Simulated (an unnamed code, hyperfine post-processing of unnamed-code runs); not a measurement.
# NaGdO2: isotropic lines and sites in a paramagnetic 23Na spectrum

Calculated values: DFT, PBEsol+U, plane-wave PAW, default files (PAW set soft_2), collinear spin, scalar-relativistic (unnamed code), contact and point-dipole shifts scaled to 320 K with Θ = 0 K (a pure Curie law); spin-only moments, above the ordering temperature.

```
Gd Na O
1.0
    -2.33035    2.33035    5.25955
     2.33035   -2.33035    5.25955
     2.33035    2.33035   -5.25955
Gd Na O
2 2 4
Direct
  0.75000 0.25000 0.50000
  0.00000 0.00000 0.00000
  0.25000 0.75000 0.50000
  0.50000 0.50000 0.00000
  0.77937 0.77937 0.00000
  0.52937 0.02937 0.50000
  0.97063 0.47063 0.50000
  0.22063 0.22063 0.00000
```

23Na MAS at 11.7 T (131.8 MHz), 62.5 kHz, 320 K; contact and dipolar shift alone, no orbital or quadrupolar part; lines under 1.5 % of the strongest are left out. NMR lines, with heights relative to the strongest:

```tsv
position (ppm)	intensity
-2063.5	3.4
-1589.4	11
-1115.4	39
-641.4	30
-167.3	67
306.7	100
780.8	23
1254.8	2.9
```

Q: Find the isotropic shifts among the lines and assign them to the Na sites.

Sidebands are spaced by 474 ppm (the spinning rate over the resonance of 131.8 MHz). An isotropic line need not be the tallest: it is the area-weighted centre of its own family of sidebands, and the one that stays put when the rate is changed. Isotropic shifts: -167 ppm for atom 3 and the 1 atom equivalent to it (10 Gd through links of 82 to 89° (12), 98° (4) and 180° (2)), reduced anisotropy -1541 ppm.

Cost of the run (unnamed code, SCF and fields at the nuclei, PBEsol+U, spin-polarised, NaGdO2, 8 atoms, k-mesh 7×7×7, cutoff 420 eV): 14 s of wall time on 4 threads of Arm Neoverse V1, shared host.

[Logs are printed without paths, hosts, clocks, repeated set-up lines and the standing remarks that a program may print on its own settings, such as how far it seeks lower states.]

[Hosts, paths, dates, database ids (printed as entryN), source tags and the programs' standing remarks are cut or masked in the printed files.]
